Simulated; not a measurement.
# Cost against accuracy in the optics of MgH2O2 (model structure)

How far do the settings move the optical read-outs of MgH2O2 (model structure)? The cell was made here by substitution or stacking, whether or not such a phase is known.

Method: DFT, PBE, plane-wave PAW, default files, scalar-relativistic, independent-particle optical response without local fields.

**1. The starting structure**

The cell holds 5 atoms: 1 Mg, 2 O and 2 H. Its edges and angles: a = 3.540 Å, b = 3.540 Å, c = 29.080 Å, α = 90.0°, β = 90.0°, γ = 60.0°. All Ca replaced by Mg in a single layer of CaH2O2. Vacuum lies along c. The height across the vacuum is the one that the program set for its solve, not the one typed.

**2. Relaxation**

The structure was built or cut out here, so it is relaxed before any spectrum is computed.

This step: DFT, PBE, plane-wave PAW, default files, scalar-relativistic, relaxation.

File input.yaml:

```yaml
crystal:
  lattice:
    - [3.53973653, 0.0, 0.0]
    - [1.76986826, 3.06550176, 0.0]
    - [0.0, 0.0, 18.88545421]
  atoms:
    - { symbol: Mg, position: [0.66666667, 0.66666667, 0.52956802] }
    - { symbol: O, position: [0.0, 0.0, 0.47741766] }
    - { symbol: O, position: [0.33333333, 0.33333333, 0.56988978] }
    - { symbol: H, position: [0.0, 0.0, 0.43011022] }
    - { symbol: H, position: [0.33333333, 0.33333333, 0.52221932] }
  periodic: [true, true, false]
kpoints:
  mp_grid: { grid: [9, 9, 1] }
scf:
  occupations: { method: fermi_dirac, width: 0.05 }
hamiltonian:
  xc: pbe
  pseudopotentials: { kind: paw }
output:
  forces: true
  stress: true
relax:
  f_tol: 0.02
  max_steps: 50
  cell: {}
```

On the command line:

```bash
$ dft run input.yaml --threads 4 --pin off --max-ram 8192MiB --backend cpu --events-out ev --progress --plain --runs-dir out
```

Numbers of over 12 decimals in the logs are rounded to 6 here.

Output:

```text
[...]
cell:  # Å, volume = 296.5081 Å³
    - [3.431301, 2.7983188518286196e-9, 0]
    - [1.715650, 2.971593, 0]
    - [0, 0, 29.079601]
  atoms:
    - { symbol: Mg, position: [0.666667, 0.666667, 0.350623] }
    - { symbol: O, position: [-1.2893955822312042e-17, -3.3306690717488644e-17, 0.309030] }
    - { symbol: O, position: [0.333333, 0.333333, 0.370589] }
    - { symbol: H, position: [-1.3665678096901188e-17, -3.3306690716035187e-17, 0.275768] }
    - { symbol: H, position: [0.333333, 0.333333, 0.336557] }
[key lines of the parts left out:]
SCF converged after 5 iterations
Free energy (F): -3092.829804 eV
Fermi energy:    -4.103119 eV
P = ½ c Tr σ = -0.0268 N/m
```

Run time: 9.1 s. Hardware: 4 threads of AMD EPYC 7R43, shared host; peak memory 0.63 GiB.

With the open boundary the program solves in a cell lengthened to 29.1 Å along the normal; volumes below are of that cell.

Step by step:

| step | energy less that of the first step (eV) | largest force component (eV/Å) | volume (Å³) |
| --- | --- | --- | --- |
| 1 | 0.0000 | 4.8924 | 315.54 |
| 2 | -0.4775 | 1.3693 | 306.31 |
| 3 | -0.5517 | 0.4343 | 301.89 |
| 4 | -0.5626 | 0.1564 | 298.55 |
| 5 | -0.5634 | 0.0571 | 298.21 |
| 6 | -0.5639 | 0.0067 | 297.77 |
| 7* | -0.5553 | 0.0051 | 297.77 |
| 8 | -0.5565 | 0.0025 | 296.51 |
| 9* | -0.5557 | 0.0022 | 296.51 |

Relaxation steps marked * repeat the geometry before them on a plane-wave basis chosen anew for their cell, so energy and pressure can jump there.

The run keeps the 6 symmetry operations that it works with, so distortions that break them were not tested.

| cell as run | before | after | change |
| --- | --- | --- | --- |
| a (Å) | 3.540 | 3.431 | -3.1 % |
| b (Å) | 3.540 | 3.431 | -3.1 % |

The atoms that moved most (Å, along periodic axes as changes of fractional coordinates times the final cell, across vacuum about the mean position):

| atom | dx | dy | dz | length |
| --- | --- | --- | --- | --- |
| Mg1 | 0.000 | 0.000 | 0.195 | 0.195 |
| H4 | 0.000 | 0.000 | -0.104 | 0.104 |
| H5 | 0.000 | 0.000 | -0.075 | 0.075 |
| O2 | 0.000 | 0.000 | -0.030 | 0.030 |
| O3 | 0.000 | 0.000 | 0.014 | 0.014 |

The relaxed structure:

```xyz
5
Lattice="3.4313 0.0000 0.0000 1.7157 2.9716 0.0000 0.0000 0.0000 29.0796" Properties=species:S:1:pos:R:3
Mg    3.4313    1.9811   10.1960
O     0.0000    0.0000    8.9865
O     1.7157    0.9905   10.7766
H     0.0000    0.0000    8.0192
H     1.7157    0.9905    9.7869
```

The relaxation ends with a largest force component of 0.0022 eV/Å.

**3. Spectrum**

The spectrum is a sum over vertical transitions between filled and empty bands at the fixed density, so many empty bands are needed.

This step: DFT, PBE, plane-wave PAW, default files, scalar-relativistic, independent-particle optical response without local fields.

File input.yaml:

```yaml
crystal:
  lattice:
    - [3.4313005446, 2.8e-09, 0.0]
    - [1.7156502699, 2.9715934411, 0.0]
    - [0.0, 0.0, 29.0796009597]
  atoms:
    - { symbol: Mg, position: [0.6666666667, 0.6666666667, 0.3506230635] }
    - { symbol: O, position: [0.0, 0.0, 0.3090297373] }
    - { symbol: O, position: [0.3333333333, 0.3333333333, 0.370588944] }
    - { symbol: H, position: [0.0, 0.0, 0.2757680286] }
    - { symbol: H, position: [0.3333333333, 0.3333333333, 0.336556962] }
  periodic: [true, true, false]
kpoints:
  mp_grid: { grid: [9, 9, 1] }
scf:
  occupations: { method: fixed }
hamiltonian:
  xc: pbe
  pseudopotentials: { kind: paw }
output:
  optics:
    e_range: [0, 12]
    de: 0.05
    sigma: 0.05
    nscf_kmesh: { grid: [12, 12, 1] }
    bands: { spectra_wanted_up_to: 12 }
```

Output:

```text
[...]
Crystal: 5 atoms, lattice volume = 296.508 Å³
Basis set: ecut = 420 eV, 5773 PW (Γ)
Bands: 17, of which v1, the nominal top of the filled ones, is band 12 counted from 1 (11 counted from 0)
[...]
k-points: 12 of 81 (time reversal used)
[...]
SCF 1 converged in 10 iterations: F = -3092.829887 eV  dr2 = 4.06e-12
[...]
SCF converged after 10 iterations
Free energy (F): -3092.829887 eV
[...]
Fermi energy:    -6.072357 eV
[...]
(head of the table of spectra)
# eps_inf(xx yy zz) = 1.269240 1.269240 1.248130
# eps_inf_bands = all
# eps_inf_summed_bands(xx yy zz) = 1.231857 1.231857 1.215391
# eps_inf_completed(xx yy zz) = 1.269240 1.269240 1.248130
# k_sum = mesh_cells
# eps2_relative_error = 0.0008
# eps_inf_relative_error = 0.0072
# f_sum_n_eff(xx yy zz) = 6.511742 6.511742 8.183475 of n_electrons = 24.000000
# f_sum_n_eff_momentum_only(xx yy zz) = 6.926699 6.926699 8.627945
# n_bands = 41
# n_bands_set_by = photon_energy
# valid_up_to_ev = 16.009734
# evaluated_top_ev = 94.250000
# all_electron_strengths = true
# band_completion = completed
# lanczos_steps = 10
# wanted_up_to_ev = 12.000000
# change_inside_cells = 0.0013 (estimated)
```

Run time: 15 s. Hardware: 4 threads; peak memory 1.1 GiB; 57 s of CPU time.

Numbers from this step:

```
static polarisability along x                         : 0.6230 Å
onset (0.5 % absorbance, or the direct gap if higher) : 3.788 eV
strongest absorbance peak                             : 11.04 eV
peak absorbance                                       : 10.06 %
least direct gap on the mesh                          : 3.788 eV
bands summed                                          : 41
spectra valid up to                                   : 16.01 eV
program's estimate of the k-sum error in Im epsilon   : 0.08 %
electrons in the f-sum                                : 6.512
```

The absorbance of the free sheet, E ∥ x or y has structure finer than the step of the table below, so its rows give means over 0.5 eV, whole bins alone (the curve runs from 0 to 12 eV). Peaks (eV: height): 10.65: 6.91, 11.05: 10.0, 11.25: 9.85, 11.85: 9.98.

Absorbance of the free sheet, E ∥ x or y against photon energy; means over each step:

| photon energy (eV) | absorbance of the free sheet, E ∥ x or y (%) |
| --- | --- |
| 3.0 | 0 |
| 3.5 | 0.0122 |
| 4.0 | 1.20 |
| 4.5 | 0.887 |
| 5.0 | 0.686 |
| 5.5 | 1.12 |
| 6.0 | 1.52 |
| 6.5 | 1.42 |
| 7.0 | 1.68 |
| 7.5 | 2.43 |
| 8.0 | 2.32 |
| 8.5 | 2.74 |
| 9.0 | 3.00 |
| 9.5 | 3.86 |
| 10.0 | 3.93 |
| 10.5 | 5.35 |
| 11.0 | 7.86 |
| 11.5 | 6.62 |

**4. Spin-orbit coupling**

Does spin-orbit coupling matter here? It needs spinor wave functions, so it costs several times more.

This step: DFT, PBE, plane-wave PAW, default files, with spin-orbit coupling, independent-particle optical response without local fields.

Edit input.yaml of step 3 so:

```diff
@@ -18,3 +18,6 @@
   xc: pbe
-  pseudopotentials: { kind: paw }
+  pseudopotentials: { kind: paw_fr }
+magnetization:
+  noncollinear: true
+  spin_orbit: true
 output:
```

Output:

```text
[...]
Crystal: 5 atoms, lattice volume = 296.508 Å³
Basis set: ecut = 420 eV, 5773 PW (Γ)
Bands: 34, of which v1, the nominal top of the filled ones, is band 24 counted from 1 (23 counted from 0)
[...]
k-points: 12 of 81 (time reversal used)
[...]
SCF 1 converged in 12 iterations: F = -3092.873333 eV  dr2 = 4.30e-12
[...]
SCF converged after 12 iterations
Magnetization: |M| = 0.0000 μB,  M = (+0.0000, +0.0000, +0.0000) μB
[...]
Free energy (F): -3092.873333 eV
[...]
Fermi energy:    -6.060489 eV
[...]
(head of the table of spectra)
# eps_inf(xx yy zz) = 1.269224 1.269224 1.248251
# eps_inf_bands = all
# eps_inf_summed_bands(xx yy zz) = 1.230832 1.230832 1.214091
# eps_inf_completed(xx yy zz) = 1.269224 1.269224 1.248251
# k_sum = mesh_cells
# eps2_relative_error = 0.0009
# eps_inf_relative_error = 0.0074
# f_sum_n_eff(xx yy zz) = 6.416844 6.416844 8.071365 of n_electrons = 24.000000
# f_sum_n_eff_momentum_only(xx yy zz) = 6.847683 6.847683 8.534023
# n_bands = 80
# n_bands_set_by = photon_energy
# valid_up_to_ev = 15.761850
# evaluated_top_ev = 93.950000
# all_electron_strengths = true
# band_completion = completed
# lanczos_steps = 10
# wanted_up_to_ev = 12.000000
# change_inside_cells = 0.0014 (estimated)
```

It took 89 s on 4 threads; peak memory 1.7 GiB; 5.6 min of CPU time.

This step gave:

```
onset (0.5 % absorbance, or the direct gap if higher) : 3.776 eV
least direct gap on the mesh                          : 3.776 eV
bands summed                                          : 80
spectra valid up to                                   : 15.76 eV
program's estimate of the k-sum error in Im epsilon   : 0.09 %
electrons in the f-sum                                : 6.417
```

The absorbance of the free sheet has structure finer than the step of the table below, so its rows give means over 0.5 eV, whole bins alone (the curve runs from 0 to 12 eV). Peaks (eV: height): base run 10.65: 6.91, 11.05: 10.0, 11.25: 9.85, 11.85: 9.98; spin-orbit coupling 10.65: 6.90, 11.05: 10.0, 11.25: 9.83, 11.85: 9.97.

The runs together. Table of absorbance of the free sheet by photon energy; means over each step:

| photon energy (eV) | base run (%) | spin-orbit coupling (%) |
| --- | --- | --- |
| 3.0 | 0 | 0 |
| 3.5 | 0.0122 | 0.0135 |
| 4.0 | 1.20 | 1.20 |
| 4.5 | 0.887 | 0.887 |
| 5.0 | 0.686 | 0.686 |
| 5.5 | 1.12 | 1.12 |
| 6.0 | 1.52 | 1.52 |
| 6.5 | 1.42 | 1.42 |
| 7.0 | 1.68 | 1.68 |
| 7.5 | 2.43 | 2.43 |
| 8.0 | 2.32 | 2.32 |
| 8.5 | 2.74 | 2.74 |
| 9.0 | 3.00 | 3.00 |
| 9.5 | 3.86 | 3.86 |
| 10.0 | 3.93 | 3.93 |
| 10.5 | 5.35 | 5.35 |
| 11.0 | 7.86 | 7.86 |
| 11.5 | 6.62 | 6.62 |

The static polarisability stays at 0.623 Å, the least direct gap goes from 3.79 to 3.78 eV and the onset goes from 3.79 to 3.78 eV, at 5.9 times the base run's time.

**5. Outcome**

```yaml
static_polarisability_along_x: 0.623 Å
onset_0p5_absorbance_or_the_direct_gap_if_higher: 3.79 eV
strongest_absorbance_peak: 11.0 eV
peak_absorbance: 10.1 %
```

The static polarisability changes by under 1 % in “spin-orbit coupling”. In the base run the highest peak of the absorbance is 10.1 % of normally incident light, at 11.04 eV (E ∥ x, up to 12 eV). Excitons and phonon-assisted transitions are missing, and so are local fields; PBE gaps are as a rule too small, which pulls the onset down and the polarisability up. In the base run ε includes the program's bounded estimate of what the bands above those summed add. In the base run the cell is 29.1 Å high, and the in-plane polarisability is (ε − 1) times that height over 4π; a run in another cell uses its own height.

[Logs are printed without paths, hosts, clocks, repeated set-up lines and the standing remarks that a program may print on its own settings, such as how far it seeks lower states.]

[Hosts, paths, dates, database ids (printed as entryN), source tags and the programs' standing remarks are cut or masked in the printed files.]
